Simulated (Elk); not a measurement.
**NaVS2: orders under strain along c**

Aim: follow moments and order energies of NaVS2 with strain along c.

Method: PBE; all-electron APW+lo, Dirac cores, scalar-relativistic bands, in Elk 11.2.3 (patched build).

### 1. Set-up

It takes space group R3m (No. 160, trigonal). Conventional cell: a = 3.346 Å, b = 3.346 Å, c = 21.020 Å, α = 90.00°, β = 90.00°, γ = 120.00°. Nearest to Na lie 6 S at 2.80 to 3.07 Å. Nearest to V lie 6 S at 2.27 to 2.39 Å. S has 3 V at 2.27 Å and 3 Na at 3.07 Å nearest. Nearest to S lie 3 V at 2.39 Å and 3 Na at 2.80 Å. Farther neighbours and most contacts between anions are not listed.

The settings of this session are not all sound (see the inputs), so it shows what such settings give, not the properties of the crystal.

### 2. Factor 0.94, start ferro +

The series opens at one end, with each start in turn.

Lengths along c scale by the factor. Atoms keep their fractional places. The sphere radii are fixed at values that fit the tightest cell, so that all points share one basis rule.

Moments are seeded by fields in the spheres (the last three columns under atoms), set against the wanted direction and reduced each loop.

The input, elk.in:

```
! muffin-tin radii typed in the species files (bohr): V 2.1649, S 1.9845, Na 1.9845
tasks
  0

xctype
  20

rgkmax
  7.0

nempty
  20

swidth
  0.005

reducebf
  0.6

epsengy
  1e-05

maxscl
  100

lmaxi
  3

spinpol
  .true.

sppath
  './'

avec
  3.16151180650 1.82529969261 12.44624018381
  -3.16151180650 1.82529969261 12.44624018381
  0.00000000000 -3.65059938504 12.44624018381

atoms
  3
  'Na.in'
  1
  0.8300000000 0.8300000000 0.8300000000   0.000000 0.000000 0.000000
  'V.in'
  1
  0.0000000000 0.0000000000 0.0000000000   0.000000 0.000000 -0.200000
  'S.in'
  2
  0.6100000000 0.6100000000 0.6100000000   0.000000 0.000000 0.000000
  0.4000000000 0.4000000000 0.4000000000   0.000000 0.000000 0.000000

ngridk
  4 4 4
```

On the command line:

```
> OMP_NUM_THREADS=4 elk
```

Numbers of over 12 decimals in the logs are rounded to 6 here.

Output:

```text
Info(gndstate): no moment of its own; a second start begins; STATE.OUT holds the state before
Warning(gndstate): too few loops for a start from a stronger field : 100
 a state with a moment may lie lower: a larger maxscl lets the run look
Warning(gndstate): core states of species 3 leak from the muffin-tin :   0.3010742437E-03

--- INFO.OUT ---
┌─────────────────────────┐
│ Elk code version 11.2.3 │
└─────────────────────────┘

All units are atomic (Hartree, Bohr, etc.)

┌─────────────────────────────────────────────────┐
│ Ground-state run starting from atomic densities │
└─────────────────────────────────────────────────┘

Lattice vectors :
   3.161511807       1.825299693       12.44624018
  -3.161511807       1.825299693       12.44624018
   0.000000000      -3.650599385       12.44624018

Species : 1 (Na)
 parameters loaded from : Na.in
 name : sodium
 nuclear charge    :   -11.00000000
 electronic charge :    11.00000000
 atomic mass :    41907.78703
 muffin-tin radius :    1.984500000
 number of radial points in muffin-tin :    793
 inner part over the whole radius :   0.9820636636E-02
 number on inner part of muffin-tin    :    549
 approximate nuclear radius :   0.5574345702E-04
 number of mesh points to nuclear radius :    240
 atomic positions (lattice), magnetic fields (Cartesian) :
  1 :   0.00000000  0.00000000  0.00000000    0.00000000  0.00000000  0.00000000

Species : 2 (V)
 parameters loaded from : V.in
 name : vanadium
 nuclear charge    :   -23.00000000
 electronic charge :    23.00000000
 atomic mass :    92860.67382
 muffin-tin radius :    2.164900000
 number of radial points in muffin-tin :    993
 inner part over the whole radius :   0.9914015831E-02
 number on inner part of muffin-tin    :    697
 approximate nuclear radius :   0.6897515165E-04
 number of mesh points to nuclear radius :    329
 atomic positions (lattice), magnetic fields (Cartesian) :
  1 :   0.17000000  0.17000000  0.17000000    0.00000000  0.00000000 -0.20000000

Species : 3 (S)
 parameters loaded from : S.in
 name : sulphur
 nuclear charge    :   -16.00000000
 electronic charge :    16.00000000
 atomic mass :    58450.91931
 muffin-tin radius :    1.984500000
 number of radial points in muffin-tin :    793
 inner part over the whole radius :   0.9819016706E-02
 number on inner part of muffin-tin    :    552
 approximate nuclear radius :   0.6195814986E-04
 number of mesh points to nuclear radius :    252
 atomic positions (lattice), magnetic fields (Cartesian) :
  1 :   0.78000000  0.78000000  0.78000000    0.00000000  0.00000000  0.00000000
  2 :   0.57000000  0.57000000  0.57000000    0.00000000  0.00000000  0.00000000

Total number of atoms per unit cell :    4
Total muffin-tin volume :    140.7129794
 ratio of muffin-tin to unit cell volume :   0.3265244767

Spin treatment :
 spin-polarised
 global magnetic field (Cartesian) :    0.000000000       0.000000000       0.000000000
 collinear magnetisation in z-direction

Number of Bravais lattice symmetries :   12
Number of crystal symmetries         :    6
Crystal has no inversion symmetry
Complex Hermitian eigensolver will be used

k-point grid :      4     4     4
k-point offset :    0.000000000       0.000000000       0.000000000
k-point set is reduced with full crystal symmetry group
Total number of k-points :       20

Muffin-tin radius times maximum |G+k| :    7.000000000
 using average radius
Maximum |G+k| for APW functions       :    3.448955459
Maximum (1/2)|G+k|²                   :    5.947646880
Maximum |G| for potential and density :    12.00000000
Constant for pseudocharge density :    6
 order of it for each species :   13  13  13
 order of it for pair densities of each species (exact exchange by exxq0 0: 13) :    9  11   9
Radial integration step length :    1

G-vector grid sizes :     50    50    50
Number of G-vectors :    12557

Maximum angular momentum used for
 APW functions            :    8
 outer part of muffin-tin :    6
 inner part of muffin-tin :    3

Number of empty states         :     80
Total number of valence states :    196
Total number of core states    :     32

Third-order local-orbitals added for an l without core states : T
Total number of local-orbitals :     39

Exchange-correlation functional :     20     0     0
 Perdew-Burke-Ernzerhof, Phys. Rev. Lett. 77, 3865 (1996)
 gradient requirement :    1
 generalised gradient approximation (GGA)

Smearing type :    3
 Fermi-Dirac
Smearing width :   0.5000000000E-02
Effective electronic temperature (K) :    1578.875124

Mixing type :    3
 Broyden mixing, J. Phys. A: Math. Gen. 17, L317 (1984)

Kohn-Sham potential initialised from atomic data

┌──────────────────────────────┐
│ Self-consistent loop started │
└──────────────────────────────┘

┌─────────────────┐
│ Loop number : 1 │
└─────────────────┘

Energies :
 Fermi                       :     0.151017
 sum of occupied eigenvalues :     -1088.4673409624
 electron kinetic            :      1924.0934995924
 core electron kinetic       :      1764.1890115358
 Coulomb                     :     -3723.9588919706
 Coulomb potential           :     -2859.8075064471
 nuclear-nuclear             :     -290.72813099417
 electron-nuclear            :     -4014.7560591962
 Hartree                     :      581.52529821980
 Madelung                    :     -2294.0551387471
 xc potential                :     -152.69132474952
 xc effective B-field        :    -0.50771154750080E-01
 external B-field            :      0.000000
 exchange                    :     -108.71538978525
 correlation                 :     -2.713048
 electron entropic           :    -0.66690963865396E-02
 total energy                :     -1911.3004991850
 (external B-field energy excluded from total)

Density of states at Fermi energy :    86.51405017
 (states/Hartree/unit cell)

Estimated indirect band gap :   0.2266171787E-02
 from k-point 8 to k-point 14
Estimated direct band gap   :   0.4589869302E-02
 at k-point 8

Charges :
 core                        :    32.00000000
 valence                     :    34.00000000
 interstitial                :    6.647738413
 muffin-tins (core leakage)
  species : 1 (Na)
   atom 1                    :    9.916776845     ( -0.9453394334E-07)
  species : 2 (V)
   atom 1                    :    21.21449657     ( -0.2145756604E-06)
  species : 3 (S)
   atom 1                    :    14.13224978     (  0.2997503732E-03)
   atom 2                    :    14.08873839     (  0.2981273551E-03)
 total in muffin-tins        :    59.35226159
 total calculated charge     :    65.99868732
 total charge                :    66.00000000
 error                       :   0.1312676976E-02

Moments :
 interstitial                :   0.2299240376
 muffin-tins
  species : 1 (Na)
   atom 1                    :   0.1314071042E-02
  species : 2 (V)
   atom 1                    :    1.488392064
  species : 3 (S)
   atom 1                    :  -0.7062024980E-02
   atom 2                    :  -0.1808510350E-01
 total in muffin-tins        :    1.464559006
 total moment                :    1.694483044

[... earlier loops left out ...]

┌──────────────────┐
│ Loop number : 90 │
└──────────────────┘

Energies :
 Fermi                       :     0.269445
 sum of occupied eigenvalues :     -1081.4612440846
 electron kinetic            :      1924.4167520186
 core electron kinetic       :      1763.7002548726
 Coulomb                     :     -3723.3573954618
 Coulomb potential           :     -2861.8464841576
 nuclear-nuclear             :     -290.72813099417
 electron-nuclear            :     -4011.4737005097
 Hartree                     :      578.84443604205
 Madelung                    :     -2292.4341533830
 xc potential                :     -144.03151009336
 xc effective B-field        :    -0.18448293610081E-05
 external B-field            :      0.000000
 exchange                    :     -108.60220334603
 correlation                 :     -2.716697
 electron entropic           :    -0.52613355801358E-02
 total energy                :     -1910.2648052237
 (external B-field energy excluded from total)

Density of states at Fermi energy :    58.83550919
 (states/Hartree/unit cell)

Estimated indirect band gap :   0.1407280229E-01
 from k-point 15 to k-point 16
Estimated direct band gap   :   0.1525004412E-01
 at k-point 15

Charges :
 core                        :    32.00000000
 valence                     :    34.00000000
 interstitial                :    6.847758867
 muffin-tins (core leakage)
  species : 1 (Na)
   atom 1                    :    9.951677177     ( -0.9453395444E-07)
  species : 2 (V)
   atom 1                    :    21.21190778     ( -0.2146238565E-06)
  species : 3 (S)
   atom 1                    :    14.01838299     (  0.3010742437E-03)
   atom 2                    :    13.97027319     (  0.2992879259E-03)
 total in muffin-tins        :    59.15224113
 total calculated charge     :    65.99875876
 total charge                :    66.00000000
 error                       :   0.1241243503E-02

Moments :
 interstitial                :   0.1325305252E-02
 muffin-tins
  species : 1 (Na)
   atom 1                    :   0.1721361187E-04
  species : 2 (V)
   atom 1                    :   0.7585241952E-02
  species : 3 (S)
   atom 1                    :  -0.7639017666E-04
   atom 2                    :  -0.1041730175E-03
 total in muffin-tins        :   0.7421892370E-02
 total moment                :   0.8747197621E-02

┌──────────────────────────────┐
│ Self-consistent loop stopped │
└──────────────────────────────┘

Warning : core states of species 3 leak from the muffin-tin :   0.3010742437E-03

Wrote STATE.OUT
```

Run time: 14 min. Hardware: 4 threads of Arm Neoverse N1, shared host; peak memory 0.43 GiB.

The moments died away, and this build then starts once more from a stronger push, within the same count of loops. It warns that loops lacked for a still stronger start, so a state with moments is not ruled out.

Spin moment in the muffin-tin sphere by atom:

```tsv
atom	spin moment in the muffin-tin sphere (μB)
Na1	0.0000
V2	0.0076
S3	-0.0001
S4	-0.0001
```

Numbers from this step:

| Quantity | Value |
| --- | --- |
| final state | non-magnetic |

After 90 cycles the seed has died away: no moment is left.

### 3. Factor 0.94, start no spin polarisation

Changes to elk.in since step 2:

```diff
@@ -16,5 +16,2 @@
 
-reducebf
-  0.6
-
 epsengy
@@ -27,5 +24,2 @@
   3
-
-spinpol
-  .true.
 
@@ -46,3 +40,3 @@
   1
-  0.0000000000 0.0000000000 0.0000000000   0.000000 0.000000 -0.200000
+  0.0000000000 0.0000000000 0.0000000000   0.000000 0.000000 0.000000
   'S.in'
```

On the command line:

```
> OMP_NUM_THREADS=4 elk
```

Output:

```text
Warning(gndstate): core states of species 3 leak from the muffin-tin :   0.3010742243E-03

--- INFO.OUT ---
┌─────────────────────────┐
│ Elk code version 11.2.3 │
└─────────────────────────┘

All units are atomic (Hartree, Bohr, etc.)

┌─────────────────────────────────────────────────┐
│ Ground-state run starting from atomic densities │
└─────────────────────────────────────────────────┘

Lattice vectors :
   3.161511807       1.825299693       12.44624018
  -3.161511807       1.825299693       12.44624018
[...]
species : 2 (V)
   atom 1                    :    21.21190585     ( -0.2146233040E-06)
  species : 3 (S)
   atom 1                    :    14.01838290     (  0.3010742243E-03)
   atom 2                    :    13.97027296     (  0.2992879063E-03)
 total in muffin-tins        :    59.15223893
 total calculated charge     :    65.99875876
 total charge                :    66.00000000
 error                       :   0.1241243234E-02

┌──────────────────────────────┐
│ Self-consistent loop stopped │
└──────────────────────────────┘

Warning : core states of species 3 leak from the muffin-tin :   0.3010742243E-03

Wrote STATE.OUT

[key lines of the parts left out:]
total energy                :     -1910.2648045701
```

The job ended after 28 s (4 threads; peak memory 0.15 GiB; 89 s of CPU time).

Read from the output:

| Property | Result |
| --- | --- |
| density of states at the Fermi level | 2.162 states/eV/cell |
| final state | non-magnetic (no spin polarisation) |

It ends in the same state without moments as the parallel start; the 0.018 meV between them is numerical noise.

### 4. Factor 1.06, start ferro +

The other end of the series.

Changes to elk.in since step 3:

```diff
@@ -16,2 +16,5 @@
 
+reducebf
+  0.6
+
 epsengy
@@ -25,2 +28,5 @@
 
+spinpol
+  .true.
+
 sppath
@@ -29,5 +35,5 @@
 avec
-  3.16151180650 1.82529969261 12.44624018381
-  -3.16151180650 1.82529969261 12.44624018381
-  0.00000000000 -3.65059938504 12.44624018381
+  3.16151180650 1.82529969261 14.03512190940
+  -3.16151180650 1.82529969261 14.03512190940
+  0.00000000000 -3.65059938504 14.03512190940
 
@@ -40,3 +46,3 @@
   1
-  0.0000000000 0.0000000000 0.0000000000   0.000000 0.000000 0.000000
+  0.0000000000 0.0000000000 0.0000000000   0.000000 0.000000 -0.200000
   'S.in'
```

On the command line:

```
> OMP_NUM_THREADS=4 elk
```

Output:

```text
Warning(gndstate): core states of species 3 leak from the muffin-tin :   0.2975088314E-03

--- INFO.OUT ---
┌─────────────────────────┐
│ Elk code version 11.2.3 │
└─────────────────────────┘

All units are atomic (Hartree, Bohr, etc.)

┌─────────────────────────────────────────────────┐
│ Ground-state run starting from atomic densities │
└─────────────────────────────────────────────────┘

Lattice vectors :
   3.161511807       1.825299693       14.03512191
  -3.161511807       1.825299693       14.03512191
[...]
Moments :
 interstitial                :   0.8726560690E-01
 muffin-tins
  species : 1 (Na)
   atom 1                    :   0.2811689502E-02
  species : 2 (V)
   atom 1                    :   0.4492295393
  species : 3 (S)
   atom 1                    :  -0.8292436372E-02
   atom 2                    :  -0.8056642693E-02
 total in muffin-tins        :   0.4356921498
 total moment                :   0.5229577567

┌──────────────────────────────┐
│ Self-consistent loop stopped │
└──────────────────────────────┘

Warning : core states of species 3 leak from the muffin-tin :   0.2975088314E-03

Wrote STATE.OUT

[key lines of the parts left out:]
total energy                :     -1910.2787481608
```

Wall time 5.2 min (4 threads); peak memory 0.44 GiB; 19 min of CPU time.

This step gave:

```
density of states at the Fermi level : 2.476 states/eV/cell
moment between the spheres           : 0.08727 μB
magnetization                        : 0.5230 μB
final state                          : ferromagnetic
largest moment                       : 0.4492 μB
```

After 32 cycles the largest moment stands at 0.449 μB.

### 5. An attempt with other settings

A slip in the input shows what the program catches and what it lets pass.

Changes to elk.in since step 2:

```diff
@@ -1,2 +1 @@
-! muffin-tin radii typed in the species files (bohr): V 2.1649, S 1.9845, Na 1.9845
 tasks
@@ -8,3 +7,3 @@
 rgkmax
-  7.0
+  14.0
 
@@ -23,3 +22,3 @@
 maxscl
-  100
+  75
 
@@ -35,5 +34,5 @@
 avec
-  3.16151180650 1.82529969261 12.44624018381
-  -3.16151180650 1.82529969261 12.44624018381
-  0.00000000000 -3.65059938504 12.44624018381
+  3.16151180650 1.82529969261 13.24068104661
+  -3.16151180650 1.82529969261 13.24068104661
+  0.00000000000 -3.65059938504 13.24068104661
```

On the command line:

```
> OMP_NUM_THREADS=4 elk
```

Output:

```text
┌─────────────────────────┐
│ Elk code version 11.2.3 │
└─────────────────────────┘

All units are atomic (Hartree, Bohr, etc.)

┌─────────────────────────────────────────────────┐
│ Ground-state run starting from atomic densities │
└─────────────────────────────────────────────────┘

Lattice vectors :
   3.161511807       1.825299693       13.24068105
  -3.161511807       1.825299693       13.24068105
   0.000000000      -3.650599385       13.24068105

Species : 1 (Na)
 muffin-tin radius :    2.200000000
 atomic positions (lattice), magnetic fields (Cartesian) :
  1 :   0.00000000  0.00000000  0.00000000    0.00000000  0.00000000  0.00000000

Species : 2 (V)
 muffin-tin radius :    2.211529108
 atomic positions (lattice), magnetic fields (Cartesian) :
  1 :   0.17000000  0.17000000  0.17000000    0.00000000  0.00000000 -0.20000000

Species : 3 (S)
 muffin-tin radius :    2.027235016
 atomic positions (lattice), magnetic fields (Cartesian) :
  1 :   0.78000000  0.78000000  0.78000000    0.00000000  0.00000000  0.00000000
  2 :   0.57000000  0.57000000  0.57000000    0.00000000  0.00000000  0.00000000

Total number of atoms per unit cell :    4
Total muffin-tin volume :    159.7054311
 ratio of muffin-tin to unit cell volume :   0.3483606741

Spin treatment :
 spin-polarised
 global magnetic field (Cartesian) :    0.000000000       0.000000000       0.000000000
 collinear magnetisation in z-direction

Number of Bravais lattice symmetries :   12
Number of crystal symmetries         :    6
Crystal has no inversion symmetry
Complex Hermitian eigensolver will be used

k-point grid :      4     4     4
k-point offset :    0.000000000       0.000000000       0.000000000
k-point set is reduced with full crystal symmetry group
Total number of k-points :       20

Muffin-tin radius times maximum |G+k| :    14.00000000
 using average radius
Maximum |G+k| for APW functions       :    6.614694743
Maximum (1/2)|G+k|²                   :    21.87709327
Maximum |G| for potential and density :    13.22939049
Constant for pseudocharge density :    7
 order of it for each species :   14  14  14
 order of it for pair densities of each species (exact exchange by exxq0 0: 14) :   14  14  14
Radial integration step length :    1

G-vector grid sizes :     60    60    60
Number of G-vectors :    17893

Maximum angular momentum used for
 APW functions            :    8
 outer part of muffin-tin :    6

Number of empty states         :     80
Total number of valence states :    196
Total number of core states    :     32

Third-order local-orbitals added for an l without core states : T
Total number of local-orbitals :     39

Exchange-correlation functional :     20     0     0
 Perdew-Burke-Ernzerhof, Phys. Rev. Lett. 77, 3865 (1996)
 gradient requirement :    1
 generalised gradient approximation (GGA)

Smearing type :    3
 Fermi-Dirac
Smearing width :   0.5000000000E-02
Effective electronic temperature (K) :    1578.875124

Mixing type :    3
 Broyden mixing, J. Phys. A: Math. Gen. 17, L317 (1984)

Kohn-Sham potential initialised from atomic data

┌──────────────────────────────┐
│ Self-consistent loop started │
└──────────────────────────────┘

[... earlier loops left out ...]

┌─────────────────┐
│ Loop number : 3 │
└─────────────────┘

[key lines of the parts left out:]
total energy                :     -1914.1509983559
```

Wall time 5 min (4 threads); peak memory 0.82 GiB.

The run was cut off at its time limit.

The fault put into the input: a rgkmax so high that the basis is overcomplete.

The augmented waves become nearly dependent at so high a cutoff; 7 to 9 is the usual range.

### 6. All points

States, by row:

```tsv
c axis	ferro +	no spin polarisation
0.94	non-magnetic	non-magnetic
0.97	non-magnetic	non-magnetic
1	ferromagnetic	non-magnetic
1.03	ferromagnetic	non-magnetic
1.06	ferromagnetic	non-magnetic
```

Largest sphere moment, ferro + against c axis:

```tsv
c axis (factor)	largest sphere moment, ferro + (μB)
0.9400	0.00759
0.9700	0.00910
1.0000	0.239
1.0300	0.357
1.0600	0.449
```

Energy less that of the parallel start, no spin polarisation against c axis:

```tsv
c axis (factor)	energy less that of the parallel start, no spin polarisation (meV a seeded atom)
0.9400	0.0178
0.9700	-0.0908
1.0000	0.304
1.0300	1.23
1.0600	2.10
```

### 7. Outcome

```json
{"moment, parallel start": "0.00759 to 0.449 μB", "states met from spin-polarised starts": "ferromagnetic and non-magnetic"}
```

The moment of the parallel start vanishes within the series: it is 0.0076 μB at 0.94 and 0.45 μB at 1.06. The spinless run goes from 0.0178 to 2.10 meV a seeded atom against the parallel start. With a GGA and lmaxo under 10 this build's totals carry angular errors that reach some ten meV an atom in oxides, so smaller differences are in doubt.

[Logs and program files are shortened in this print: banners, set-up blocks, solver, clock and traceback lines can be left out without a mark of their own.]

[Logs are printed without paths, hosts, clocks, repeated set-up lines and the standing remarks that a program may print on its own settings, such as how far it seeks lower states.]

[Hosts, paths, dates, database ids (printed as entryN), source tags and the programs' standing remarks are cut or masked in the printed files.]

[Where a cell is said to come from a database of computed structures, the database is the Materials Project.]
